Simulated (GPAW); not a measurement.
## Cu3N: what the settings do to the optical spectrum

How far do the settings move the optical read-outs of Cu3N? The cell comes from an older database entry, whose edges can differ from later determinations, mostly by under a per cent.

Main program and level: GPAW 26.7.0; DFT, PBE, plane-wave PAW (GPAW data sets), scalar-relativistic, RPA, optical limit.

The database entry behind the starting cell differs from later determinations by our own check (0.1 to 0.3 % short, probably kX units), so it need not match the best structure at ambient conditions.

## 1. Set-up

It takes space group Pm-3m (No. 221, cubic). Conventional cell: a = 3.807 Å, b = 3.807 Å, c = 3.807 Å, α = 90.00°, β = 90.00°, γ = 90.00°. Nearest to Cu lie 2 N at 1.90 Å. Nearest to N lie 6 Cu at 1.90 Å. Farther neighbours and most contacts between anions are not listed.

## 2. Ground state

First the ground state: is it a metal or has it a gap?

This step: DFT, PBE, plane-wave PAW (GPAW data sets), scalar-relativistic, ground state (GPAW 26.7.0).

The input, gs.py:

```python
from ase import Atoms
from ase.dft.bandgap import bandgap
from gpaw import GPAW, PW, FermiDirac

atoms = Atoms(['Cu', 'Cu', 'Cu', 'N'],
              cell=[[3.807000000000, 0.000000000000, 0.000000000000],
                    [0.000000000000, 3.807000000000, 0.000000000000],
                    [0.000000000000, 0.000000000000, 3.807000000000]],
              scaled_positions=[[0.000000000000, 0.000000000000, 0.500000000000],
                                [0.000000000000, 0.500000000000, 0.000000000000],
                                [0.500000000000, 0.000000000000, 0.000000000000],
                                [0.000000000000, 0.000000000000, 0.000000000000]],
              pbc=[True, True, True])
atoms.calc = GPAW(mode=PW(500), xc='PBE', kpts={'size': (6, 6, 6), 'gamma': True},
                  occupations=FermiDirac(0.05), maxiter=150, txt='gs.txt')
print('energy (eV)', atoms.get_potential_energy())
print('Fermi level (eV)', atoms.calc.get_fermi_level())
print('valence electrons', atoms.calc.get_number_of_electrons())
print('gap (eV)', bandgap(atoms.calc, output=None)[0])
print('direct gap (eV)', bandgap(atoms.calc, direct=True, output=None)[0])
atoms.calc.write('gs.gpw')
```

On the command line:

```
OMP_NUM_THREADS=1 python gs.py
```

Numbers of over 12 decimals in the logs are rounded to 6 here.

The log of the run:

```text
__  _  _
 | _ |_)|_||  |
 |__||  | ||/\| - 26.7.0

Versions:
  Python: 3.12.14
  ASE:    3.29.0
  Numpy:  2.5.5
  Scipy:  1.18.1
  Libxc:  7.0.0

Input parameters:
  mode=PW(ecut=500.0),
  kpts=MonkhorstPack(size=(6, 6, 6), gamma=True),
  maxiter=150,
  occupations=Occupations(name='fermi-dirac', width=0.05, fixmagmom=False),
  xc=XC(name='PBE')

Diagonalizing LCAO Hamiltonian
Converting LCAO to pw mode
   .--------.
[...]
|         25 |        17.826 |     0.000 |
|         26 |        17.826 |     0.000 |

Gap: 0.166 eV
Transition (v -> c):
  (s=0, k=19, n=18, [0.50, 0.50, 0.50]) -> (s=0, k=16, n=19, [0.50, 0.50, 0.00])
Direct/indirect transitions are different
Direct gap: 0.715 eV
Transition at: (s=0, k=18, n=18, [0.50, 0.50, 0.33])

--- standard output ---
energy (eV) -17.514606
Fermi level (eV) 5.644497
valence electrons 38.0
gap (eV) 0.166211
direct gap (eV) 0.714874
[key lines of the parts left out:]
Converged in 9 steps
Free energy:     -17.515545
dipole moment: (-25.956322, -25.956322, -25.956322)  # |e|*Ang
```

The job ended after 9.8 s (1 thread of Arm Neoverse V2, shared host; peak memory 0.15 GiB).

This step gave:

* energy: -17.51 eV
* Fermi energy: 5.644 eV
* gap on the k-mesh: 0.1662 eV
* direct gap on the mesh: 0.7149 eV
* electrons: 38

There is a gap, 0.17 eV on this mesh (points off the mesh can give less), so no carriers' term is needed.

## 3. Bands for the response

At the fixed density, many empty bands are solved on the mesh of the response, since the spectrum sums over them.

This step: DFT, PBE, plane-wave PAW (GPAW data sets), scalar-relativistic, bands at fixed density (GPAW 26.7.0).

The input, nscf.py:

```python
from ase.dft.bandgap import bandgap
from gpaw import GPAW, FermiDirac

calc = GPAW('gs.gpw').fixed_density(kpts={'size': (8, 8, 8), 'gamma': True}, nbands=53, convergence={'bands': 47},
                                    occupations=FermiDirac(0.001), txt='nscf.txt')
print('gap (eV)', bandgap(calc, output=None)[0])
print('direct gap (eV)', bandgap(calc, direct=True, output=None)[0])
print('top band over the Fermi level (eV)', min(calc.get_eigenvalues(kpt=k)[46] for k in range(len(calc.get_ibz_k_points()))) - calc.get_fermi_level())
calc.write('full.gpw', mode='all')
```

On the command line:

```
OMP_NUM_THREADS=1 python nscf.py
```

The log of the run:

```text
Diagonalizing LCAO Hamiltonian
Converting LCAO to pw mode
convergence criteria:
- Maximum integral of absolute [eigenst]ate change: 4e-08 eV^2 / valence electron
maximum number of iterations: 150

SCF iterations
|iter     |      energy | eigst |  dens |
|iter:   1||             | +3.10 |       |
|iter:   2||             | +1.78 |       |
|iter:   3||             | +0.64 |       |
[...]
|iter:  11||             | -6.77 |       |
|iter:  12||             | -7.35 |       |
|iter:  13||             | -7.91c|       |
SCF steps: 13
  __  _  _
 | _ |_)|_||  |
 |__||  | ||/\| - 26.7.0

Versions:
  Python: 3.12.14
  ASE:    3.29.0
  Numpy:  2.5.5
  Scipy:  1.18.1
  Libxc:  7.0.0

Input parameters:
  mode=PW(ecut=500.0),
  convergence={'bands': 47},
  gpts=array([20, 20, 20]),
  kpts=MonkhorstPack(size=(8, 8, 8), gamma=True),
  maxiter=150,
  nbands=53,
  occupations=Occupations(name='fermi-dirac', width=0.001, fixmagmom=False),
  parallel={},
  xc=XC(name='PBE')

--- standard output ---
gap (eV) 0.166211
direct gap (eV) 0.706790
top band over the Fermi level (eV) 26.920366
```

It took 35 s on 1 thread; peak memory 0.2 GiB.

This step gave:

| Item | Value |
| --- | --- |
| direct gap on the mesh | 0.7068 eV |

## 4. Dielectric function, RPA

Local fields let the induced charge screen the field inside the cell, which as a rule lowers ε, most along directions where the density is uneven.

This step: DFT, PBE, plane-wave PAW (GPAW data sets), scalar-relativistic, RPA, optical limit (GPAW 26.7.0).

The input, df.py:

```python
from gpaw.response.df import DielectricFunction

df = DielectricFunction('full.gpw', frequencies={'type': 'nonlinear', 'domega0': 0.03, 'omega2': 8},
                        ecut=60,
                        eta=0.2,
                        nbands=47,
                        txt='df.txt')
for direction in ['x']:
    df.get_dielectric_function(xc='RPA', direction=direction, filename=f'df_{direction}.csv')
```

On the command line:

```
OMP_NUM_THREADS=1 python df.py
```

The log of the run:

```text
Using integrator: PointIntegrator
NonLinearFrequencyDescriptor(from 0.000 to 51.823 eV, 470 points)
Nonperiodic BCs:  [False False False]
Using integrator: PointIntegrator
NonLinearFrequencyDescriptor(from 0.000 to 51.823 eV, 470 points)
Nonperiodic BCs:  [False False False]

Calculating chi0 body with:
    Ground state adapter containing:
    Number of spins: 1
    Number of kpoints: 512
    Number of irreducible kpoints: 35
    Number of completely occupied states: 19
    Number of partially occupied states: 19

    Linear response parametrization:
    q_c: [0.0, 0.0, 0.0]
[...]
Calculating chi0 optical extensions with:
    Ground state adapter containing:
    Number of spins: 1
    Number of kpoints: 512
    Number of irreducible kpoints: 35
    Number of completely occupied states: 19
    Number of partially occupied states: 19

    Linear response parametrization:
    Number of frequency points: 470
    Planewave cutoff: 60.0
    Number of bands: 47
    Number of planewaves: 57
    Broadening (eta): 0.2
Integrating chi0 head and wings.

Symmetries of q_c:
    Direct symmetries (Uq -> q): 48
    Indirect symmetries (TUq -> q): 0
In total 48 allowed symmetries.

35 groups of equivalent kpoints. 93.1640625% reduction.

Integral kind: spectral function wings
```

Elapsed: 6.9 s, on 1 thread; peak memory 0.29 GiB.

Read-outs, printed or worked out from the files:

```
electronic dielectric constant ε∞, mean over x, y and z (by symmetry where fewer were run) : 16.47
centre of weight of the strongest loss peak in the window                                  : 15.71 eV
```

Sum at mesh points, not converged in k; values under the direct gap are tails of Lorentzian lines. Table of Im ε, E ∥ x by photon energy; read off at these points:

```
photon energy (eV)  Im ε, E ∥ x
              0.00            0
              0.50         2.74
              1.00         8.80
              1.28         17.6
              1.50         13.1
              2.00         6.66
              2.50         10.0
              3.00         5.62
              3.50         8.72
              3.59         9.02
              4.00         6.05
              4.50         4.42
              5.00         4.54
              5.50         4.14
              6.00         4.42
              6.50         3.92
              7.00         3.64
              7.50         3.00
              8.00         2.80
              8.50         3.07
              9.00         2.99
              9.50         2.68
             10.00         2.34
             10.50         2.13
             11.00         1.55
             11.50         1.28
             12.00         1.23
             12.50         1.38
             13.00         1.25
             13.50         1.01
             14.00        0.895
             14.50        0.801
             15.00        0.746
             15.50        0.661
             16.00        0.589
             16.50        0.445
             17.00        0.410
             17.50        0.449
             18.00        0.467
             18.50        0.468
             19.00        0.453
             19.50        0.460
             20.00        0.480
             20.50        0.564
             21.00        0.567
             21.50        0.577
```

## 5. ALDA kernel

The adiabatic LDA kernel adds short-range exchange and correlation to the response; in crystals it binds no excitons.

This step: DFT, PBE, plane-wave PAW (GPAW data sets), scalar-relativistic, linear-response TDDFT with the ALDA kernel, optical limit (GPAW 26.7.0).

Changes to df.py since step 4:

```diff
@@ -8,2 +8,2 @@
 for direction in ['x']:
-    df.get_dielectric_function(xc='RPA', direction=direction, filename=f'df_{direction}.csv')
+    df.get_dielectric_function(xc='ALDA', direction=direction, filename=f'df_{direction}.csv')
```

On the command line:

```
OMP_NUM_THREADS=1 python df.py
```

The log of the run:

```text
Using integrator: PointIntegrator
NonLinearFrequencyDescriptor(from 0.000 to 51.823 eV, 470 points)
Nonperiodic BCs:  [False False False]
Using integrator: PointIntegrator
NonLinearFrequencyDescriptor(from 0.000 to 51.823 eV, 470 points)
Nonperiodic BCs:  [False False False]

Calculating chi0 body with:
    Ground state adapter containing:
    Number of spins: 1
    Number of kpoints: 512
    Number of irreducible kpoints: 35
    Number of completely occupied states: 19
    Number of partially occupied states: 19

    Linear response parametrization:
    q_c: [0.0, 0.0, 0.0]
[...]
Calculating chi0 optical extensions with:
    Ground state adapter containing:
    Number of spins: 1
    Number of kpoints: 512
    Number of irreducible kpoints: 35
    Number of completely occupied states: 19
    Number of partially occupied states: 19

    Linear response parametrization:
    Number of frequency points: 470
    Planewave cutoff: 60.0
    Number of bands: 47
    Number of planewaves: 57
    Broadening (eta): 0.2
Integrating chi0 head and wings.

Symmetries of q_c:
    Direct symmetries (Uq -> q): 48
    Indirect symmetries (TUq -> q): 0
In total 48 allowed symmetries.

35 groups of equivalent kpoints. 93.1640625% reduction.

Integral kind: spectral function wings
```

The job ended after 9.3 s (1 thread; peak memory 0.61 GiB).

This step gave:

```
electronic dielectric constant ε∞, mean over x, y and z (by symmetry where fewer were run) : 16.65
centre of weight of the strongest loss peak in the window                                  : 15.79 eV
```

The runs together. Table of Im ε by photon energy; read off at these points:

```
photon energy (eV)  base run  ALDA kernel
              0.00         0            0
              0.50      2.74         2.77
              1.00      8.80         8.93
              1.28      17.6         17.9
              1.50      13.1         13.2
              2.00      6.66         6.76
              2.50      10.0         10.2
              3.00      5.62         5.75
              3.50      8.72         8.86
              3.59      9.02         9.13
              4.00      6.05         6.08
              4.50      4.42         4.46
              5.00      4.54         4.57
              5.50      4.14         4.18
              6.00      4.42         4.42
              6.50      3.92         3.93
              7.00      3.64         3.69
              7.50      3.00         3.03
              8.00      2.80         2.81
              8.50      3.07         3.07
              9.00      2.99         3.04
              9.50      2.68         2.69
             10.00      2.34         2.34
             10.50      2.13         2.14
             11.00      1.55         1.56
             11.50      1.28         1.29
             12.00      1.23         1.26
             12.50      1.38         1.40
             13.00      1.25         1.27
             13.50      1.01         1.03
             14.00     0.895        0.915
             14.50     0.801        0.827
             15.00     0.746        0.769
             15.50     0.661        0.686
             16.00     0.589        0.606
             16.50     0.445        0.456
             17.00     0.410        0.420
             17.50     0.449        0.462
             18.00     0.467        0.482
             18.50     0.468        0.482
             19.00     0.453        0.471
             19.50     0.460        0.480
             20.00     0.480        0.503
             20.50     0.564        0.595
             21.00     0.567        0.587
             21.50     0.577        0.588
```

ε∞ goes from 16.5 to 16.6 and the centre of weight of the strongest loss peak goes from 15.7 to 15.8 eV, at about the same cost with the bands' step included (this step alone took 9.3 s, against 6.9 s).

## 6. What came out

```
electronic dielectric constant ε∞, mean over x, y and z (by symmetry where fewer were run) (RPA) : 16.5
centre of weight of the strongest loss peak in the window, first axis                            : 15.7 eV
```

What this shows: ε∞ moves in “ALDA kernel” (+1 %). On the mesh the gap is 0.17 eV and the least direct gap 0.71 eV, so on this mesh the band edges lie at different points. In the base spectrum excitons and phonon-assisted transitions are missing; PBE gaps are as a rule too small, which pulls the onset down and ε∞ up. The gap is small and seen on the mesh alone; bands may touch between the points, and no carriers' term was added. In this version of GPAW the matrix elements of the optical limit are incomplete, which can lower ε − 1 by up to a tenth where first-row anions or d states rule, and shift it by more in d metals. In the base run the sum runs over mesh points 0.21 Å⁻¹ apart with no interpolation, so peaks are partly noise of the mesh; over so small a direct gap single mesh points weigh heavily, so ε∞, n and their changes from run to run can be far off.

[Machine, clock and banner lines and Python warnings are left out of the logs.]

[Logs are printed without paths, hosts, clocks, repeated set-up lines and the standing remarks that a program may print on its own settings, such as how far it seeks lower states.]

[Hosts, paths, dates, database ids (printed as entryN), source tags and the programs' standing remarks are cut or masked in the printed files.]
